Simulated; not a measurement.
# TaC (Fm-3m): thermal expansion from first principles, part 3 of 3

How much does TaC expand with temperature?

DFT RPBE, scalar-relativistic, plane waves, PAW.

So far, principal linear expansion coefficients at 298 K (× 1e-6/K): step 7 (phonons on strained cells, q-mesh 2×2×2) 6.94. The relaxed cell has a = 4.495 Å (conventional setting).

The database entry behind the starting cell differs from later determinations by our own check (0.1 to 0.3 % short, probably kX units), so it need not match the best structure at ambient conditions.

### 8. The quasi-harmonic study, q-mesh 4×4×4

Thermal expansion follows from how the free energy of the vibrations (and of the electrons in a metal) changes with strain, so the program makes strained cells, their phonons and a fit in one run.

Contents of input.yaml:

```yaml
crystal:
  lattice:
    - [0.0, 2.2474186164, 2.2474186164]
    - [2.2474186164, 0.0, 2.2474186164]
    - [2.2474186164, 2.2474186164, 0.0]
  atoms:
    - { symbol: Ta, position: [0.0, 0.0, 0.0] }
    - { symbol: C, position: [0.5, 0.5, 0.5] }
kpoints:
  mp_grid: { grid: [16, 16, 16] }
hamiltonian:
  xc: rpbe
scf:
  occupations: { method: methfessel_paxton, width: 0.2 }
output:
  eigenvalues: true
phonons:
  method: dfpt
  qmesh: [4, 4, 4]
  temperatures: { t_max: 1200.0, t_step: 50 }
  thermal_expansion: {}
```

On the command line:

```
$ dft run input.yaml --threads 4 --pin off --max-ram 8192MiB --backend cpu --events-out ev --progress --plain --runs-dir out
```

Numbers of over 12 decimals in the logs are rounded to 6 here.

The program printed:

```text
[...]
Crystal: 2 atoms, lattice volume = 22.703 Å³
Basis set: ecut = 487.2 eV, 537 PW (Γ), exchange–correlation on 48×48×48 points (8 copies of the dense FFT grid, shifted against one another)
Bands: 13, of which v1, the nominal top of the filled ones, is band 9 counted from 1 (8 counted from 0)
Symmetry: 48 space group operations
[...]
k-points: 145 of 4096
[...]
SCF iter   1: F=—  HF=-10198.175324 eV  |F-HF|=—  |Δ(HF+E_count)|=         —  Δρ=2.83e-3  dr2=8.05e-4  ethr=1.77e-3  ⟨swp⟩=5.3  Hψ=9424  notcnv=0
[...]
SCF iter   7: F=-10198.175430 eV  HF=-10198.175430 eV  |F-HF|=1.82e-12  |Δ(HF+E_count)|=  3.46e-11  S|Δr|=    0.00e0  Δρ=1.62e-7  dr2=2.98e-12  ethr=1.00e-12  ⟨swp⟩=6.8  Hψ=8380  notcnv=0
SCF 1 converged in 7 iterations: F = -10198.175430 eV  dr2 = 2.98e-12
[...]
relax step   1: F+E_penalty+E_count = -10198.17542951 eV  Δ(F+E_penalty+E_count) = +0.000e0 eV  max|allowed force component| = 3.911e-30 eV/Å  Δτ_max = 0.0000 Å  (7 SCF iters, accepted)
SCF converged after 7 iterations
[...]
Free energy (F): -10198.175430 eV
[...]
Internal energy: -10198.178732 eV  (E = F + TS)
E sigma→0 (E₀):  -10198.176255 eV
Entropy (-TS):   0.003302 eV (1.651 meV/atom)
Fermi energy:    19.552480 eV
[...]
--- Stress (GPa, compression-positive) ---
       -0.037439      -0.000000      -0.000000
        0.000000      -0.037439      -0.000000
        0.000000       0.000000      -0.037439
  P = ⅓ Tr σ = -0.0374 GPa (-0.374 kbar)
--- Band table (eV; the first three rows and the last of 145) ---
  k-point 0: bands = [... 5 lower, 18.2882, 18.2882, 18.2882, 19.0793, 19.0793, 19.0793, 20.1961, 20.1961]
  k-point 1: bands = [... 5 lower, 17.6838, 18.0192, 18.0192, 18.7499, 18.7499, 19.4435, 21.0061, 21.0061]
  k-point 2: bands = [... 5 lower, 16.6572, 17.1597, 17.1597, 18.9287, 18.9287, 19.8473, 22.3111, 22.3111]
  k-point 144: bands = [... 5 lower, 14.3741, 14.6192, 14.6192, 21.1322, 21.1322, 23.5289, 24.3432, 25.6441]
── thermal expansion: 3 new cells, 3 in all ──
thermal expansion: relaxation of cell 2
thermal expansion: relaxation of cell 3
── thermal expansion: 2 new cells, 5 in all ──
thermal expansion: relaxation of cell 4
thermal expansion: lower-state search of cell 4
thermal expansion: electrons of cell 4
thermal expansion: phonons of cell 4
[...]
thermal expansion: relaxation of cell 5
thermal expansion: electrons of cell 1
thermal expansion: electrons of cell 2
thermal expansion: electrons of cell 3
thermal expansion: electrons of cell 5
thermal expansion: phonons of cell 5
[...]
── thermal expansion: 5 new cells, 10 in all ──
thermal expansion: relaxation of cell 6
thermal expansion: relaxation of cell 7
thermal expansion: relaxation of cell 8
thermal expansion: relaxation of cell 9
thermal expansion: relaxation of cell 10
thermal expansion: electrons of cell 6
thermal expansion: electrons of cell 7
thermal expansion: electrons of cell 8
thermal expansion: electrons of cell 9
thermal expansion: electrons of cell 10
thermal expansion: phonons of cell 6
[...]
thermal expansion: phonons of cell 7
[...]
--- Relaxed structure (1 steps of the walk, 1 accepted, 0 SCFs on fresh bases) ---
  F+E_penalty+E_count = -10198.17542951 eV   max|allowed force component| = 3.911e-30 eV/Å
  atoms:
    - { symbol: Ta, position: [0.0, 0.0, 0.0] }
    - { symbol: C, position: [0.5, 0.5, 0.5] }
--- Thermal expansion: 10 cells in 3 rounds, 0 GPa ---
  no lower state was reached at cell 4; its state was not examined: fill_not_monotonic
  without vibrations: a 3.17820, b 3.17820, c 3.17820 Å, V 22.7002 Å³, B 312.89 GPa
  at 0 K: a 3.18390, b 3.18390, c 3.18390 Å, V 22.8225 Å³, B 307.37 GPa
  zero-point expansion: a +0.179, b +0.179, c +0.179, V +0.539 %
[...]
0.00    3.18390    3.18390    3.18390    22.8225 |    0.00    0.00    0.00    0.00 |   11.83 |     0.000     0.000 |   307.37   307.37
   150.00    3.18506    3.18506    3.18506    22.8474 |    4.43    4.43    4.43   13.30 |   16.49 |    24.989    24.878 |   304.39   305.75
   298.15    3.18765    3.18765    3.18765    22.9033 |    6.39    6.39    6.39   19.16 |       - |    38.290    37.838 |   298.81   302.38
   400.00    3.18986    3.18986    3.18986    22.9510 |    7.16    7.16    7.16   21.49 |   20.43 |    43.285    42.533 |   294.40   299.61
   550.00    3.19348    3.19348    3.19348    23.0292 |    7.90    7.90    7.90   23.70 |   21.82 |    47.398    46.166 |   287.44   295.11
   700.00    3.19740    3.19740    3.19740    23.1141 |    8.44    8.44    8.44   25.31 |   22.90 |    49.817    48.069 |   280.05   290.24
   850.00    3.20157    3.20157    3.20157    23.2045 |    8.91    8.91    8.91   26.74 |   23.83 |    51.539    49.226 |   272.26   285.05
  1000.00    3.20596    3.20596    3.20596    23.3002 |    9.38    9.38    9.38   28.15 |   24.69 |    52.959    50.023 |   264.06   279.56
  1150.00    3.21060    3.21060    3.21060    23.4014 |    9.88    9.88    9.88   29.63 |   25.53 |    54.264    50.629 |   255.44   273.78
  1200.00    3.21219    3.21219    3.21219    23.4364 |   10.05   10.05   10.05   30.15 |   25.81 |    54.691    50.803 |   252.46   271.78
[...]
vibrations' free energy: its fit passes through its cells
[...]
free energies summed between the sampled wave vectors
[...]
```

Wall time 20 min (4 threads of Arm Neoverse V2, shared host); peak memory 3.8 GiB.

This step gave:

| Quantity | Value |
| --- | --- |
| volume expansion coefficient at 298 K | 19.16 1e-6/K |
| C_P at 298 K | 19.14 J/mol-atom/K |
| entropy at 298 K | 21.89 J/mol-atom/K |
| isothermal bulk modulus at 298 K | 298.8 GPa |
| Grüneisen parameter at 298 K | 2.087 |
| volume at 298 K | 11.45 Å³/atom |
| principal linear expansion coefficients at 298 K | 6.387, 6.387, 6.387 1e-6/K |

Strained cells of the study; zero-point energy where phonons were solved; the pressures are stresses at a fixed cutoff and can carry an offset from the finite basis. Expansion cells, by row:

```
cell  |a| (Å)  |b| (Å)  |c| (Å)  V (Å³/atom)  E - E_lowest (meV/atom)  pressure, compression positive (GPa)  gap (eV)  zero-point energy (meV/atom)
   1    3.178    3.178    3.178        11.35                        0                                -0.046         -                             -
   2    3.204    3.204    3.204        11.63                    6.284                                -7.153         -                             -
   3    3.153    3.153    3.153        11.08                     6.38                                 7.816         -                             -
   4    3.178    3.178    3.178        11.35                        0                                -0.075         -                         67.86
   5    3.194    3.194    3.194        11.52                    2.523                                -4.606         -                         66.09
   6    3.208    3.208    3.208        11.67                    8.339                                -8.186         -                         64.61
   7    3.222    3.222    3.222        11.83                    18.48                                -11.89         -                         62.97
   8    3.147    3.147    3.147        11.02                       10                                  9.89         -                             -
   9    3.163    3.163    3.163        11.18                    2.438                                 4.753         -                             -
  10    3.245    3.245    3.245        12.08                     40.8                                -17.04         -                             -
```

Quasi-harmonic; a, b, c are the run's own cell vectors. Expansion, by row:

```
T (K)  a (Å)  b (Å)  c (Å)  alpha (deg)  beta (deg)  gamma (deg)  cell volume (Å³/cell)  alpha_a (1e-6/K)  alpha_b (1e-6/K)  alpha_c (1e-6/K)  alpha_V (1e-6/K)  C_P (J/mol-atom/K)  C_V (J/mol-atom/K)  S (J/mol-atom/K)  B_T (GPa)  B_S (GPa)  Grueneisen  extrapolation  fit error (1e-6/K)
    0  3.184  3.184  3.184           60          60           60                  22.82                 0                 0                 0                 0                   0                   0                 0      307.4      307.4           -              0                   0
   50  3.184  3.184  3.184           60          60           60                  22.82              1.71              1.71              1.71              5.13               4.451               4.448              1.69      307.1      307.2       2.432              0                   0
  100  3.184  3.184  3.184           60          60           60                  22.83              3.51              3.51              3.51             10.54               9.583                9.56             6.624      305.9      306.6       2.318              0                   0
  150  3.185  3.185  3.185           60          60           60                  22.85              4.43              4.43              4.43              13.3               12.49               12.44             11.07      304.4      305.8       2.239              0                   0
  200  3.186  3.186  3.186           60          60           60                  22.86              5.22              5.22              5.22             15.65               15.15               15.05             15.04      302.7      304.7       2.166              0                   0
  250  3.187  3.187  3.187           60          60           60                  22.88              5.88              5.88              5.88             17.63               17.42               17.25             18.67      300.8      303.6       2.117              0                   0
298.1  3.188  3.188  3.188           60          60           60                   22.9              6.39              6.39              6.39             19.16               19.14               18.92             21.89      298.8      302.4       2.087              0                0.01
  300  3.188  3.188  3.188           60          60           60                   22.9               6.4               6.4               6.4             19.21                19.2               18.98             22.01      298.7      302.3       2.086              0                0.01
  350  3.189  3.189  3.189           60          60           60                  22.93              6.82              6.82              6.82             20.47               20.58               20.28             25.08      296.6        301       2.067              0                0.01
  400   3.19   3.19   3.19           60          60           60                  22.95              7.16              7.16              7.16             21.49               21.64               21.27              27.9      294.4      299.6       2.056              0                0.01
  450  3.191  3.191  3.191           60          60           60                  22.98              7.45              7.45              7.45             22.34               22.48               22.02              30.5      292.1      298.1        2.05              0                0.01
  500  3.192  3.192  3.192           60          60           60                     23              7.69              7.69              7.69             23.06               23.15               22.61             32.91      289.8      296.6       2.047              0                0.01
  550  3.193  3.193  3.193           60          60           60                  23.03               7.9               7.9               7.9              23.7                23.7               23.08             35.14      287.4      295.1       2.046              0                0.01
  600  3.195  3.195  3.195           60          60           60                  23.06              8.09              8.09              8.09             24.27               24.16               23.46             37.22        285      293.5       2.047              0                0.01
  650  3.196  3.196  3.196           60          60           60                  23.09              8.27              8.27              8.27             24.81               24.56               23.77             39.17      282.6      291.9        2.05              0                0.01
  700  3.197  3.197  3.197           60          60           60                  23.11              8.44              8.44              8.44             25.31               24.91               24.03                41      280.1      290.2       2.053              0                0.01
  750  3.199  3.199  3.199           60          60           60                  23.14               8.6               8.6               8.6              25.8               25.22               24.26             42.73      277.5      288.5       2.057              0                0.01
  800    3.2    3.2    3.2           60          60           60                  23.17              8.76              8.76              8.76             26.27               25.51               24.45             44.37      274.9      286.8       2.061              0                0.01
  850  3.202  3.202  3.202           60          60           60                   23.2              8.91              8.91              8.91             26.74               25.77               24.61             45.92      272.3      285.1       2.067              0                0.01
  900  3.203  3.203  3.203           60          60           60                  23.24              9.07              9.07              9.07             27.21               26.02               24.76              47.4      269.6      283.2       2.072              0                0.01
  950  3.204  3.204  3.204           60          60           60                  23.27              9.23              9.23              9.23             27.68               26.25               24.89             48.82      266.8      281.4       2.078              0                0.01
 1000  3.206  3.206  3.206           60          60           60                   23.3              9.38              9.38              9.38             28.15               26.48               25.01             50.17      264.1      279.6       2.085              0                0.01
 1050  3.207  3.207  3.207           60          60           60                  23.33              9.54              9.54              9.54             28.63                26.7               25.12             51.47      261.2      277.7       2.092              0                0.01
 1100  3.209  3.209  3.209           60          60           60                  23.37              9.71              9.71              9.71             29.13               26.92               25.22             52.71      258.4      275.7       2.099              0                0.01
 1150  3.211  3.211  3.211           60          60           60                   23.4              9.88              9.88              9.88             29.63               27.13               25.31             53.91      255.4      273.8       2.107              0                0.01
 1200  3.212  3.212  3.212           60          60           60                  23.44             10.05             10.05             10.05             30.15               27.35                25.4             55.07      252.5      271.8       2.115              0                0.02
```

Expansion coefficient against temperature; values in 1e-6/K:

```
temperature (K)  volume  principal 1
              0       0            0
             50    5.13         1.71
            100    10.5         3.51
            200    15.7         5.22
            250    17.6         5.88
            298    19.2         6.39
            300    19.2          6.4
            350    20.5         6.82
            450    22.3         7.45
            500    23.1         7.69
            550    23.7          7.9
            600    24.3         8.09
            650    24.8         8.27
            700    25.3         8.44
            800    26.3         8.76
            850    26.7         8.91
            900    27.2         9.07
            950    27.7         9.23
           1000    28.1         9.38
           1100    29.1         9.71
           1150    29.6         9.88
           1200    30.1         10.1
```

Changing the q-mesh (2×2×2 → 4×4×4) takes the volume expansion at 298 K from 20.8 to 19.2 × 10⁻⁶/K and B_T from 297 to 299 GPa.

### 9. What came out

```
settings of these figures                        : RPBE, 487.2 eV, k 16×16×16, q 4×4×4
volume expansion coefficient at 298 K            : 19.16 1e-6/K
C_P at 298 K                                     : 19.14 J/mol-atom/K
entropy at 298 K                                 : 21.89 J/mol-atom/K
isothermal bulk modulus at 298 K                 : 298.8 GPa
Grüneisen parameter at 298 K                     : 2.087
volume at 298 K                                  : 11.45 Å³/atom
principal linear expansion coefficients at 298 K : 6.387, 6.387, 6.387 1e-6/K
```

Near room temperature TaC expands by 19.2 × 10⁻⁶/K in volume by RPBE, with C_P = 19.1 J/(mol K) per mole of atoms and B_T = 299 GPa. C_P at room temperature is 77 % of the classical 3R an atom, so the stiffest modes are still partly frozen out. In this metal the study includes the electrons' free energy, which adds a term that grows with temperature, so the heat capacities need not level off at 3R. Changing the q-mesh moves the volume expansion at 298 K between 19.2 and 20.8 × 10⁻⁶/K, while the CPU time spans a factor of 5.7. The PAW files were made for PBE and are used here under another functional, for which the program regenerates the frozen cores.

[Logs are printed without paths, hosts, clocks, repeated set-up lines and the standing remarks that a program may print on its own settings, such as how far it seeks lower states.]

[Hosts, paths, dates, database ids (printed as entryN), source tags and the programs' standing remarks are cut or masked in the printed files.]

[A step with changed settings may run another functional than the one named; its input shows which.]
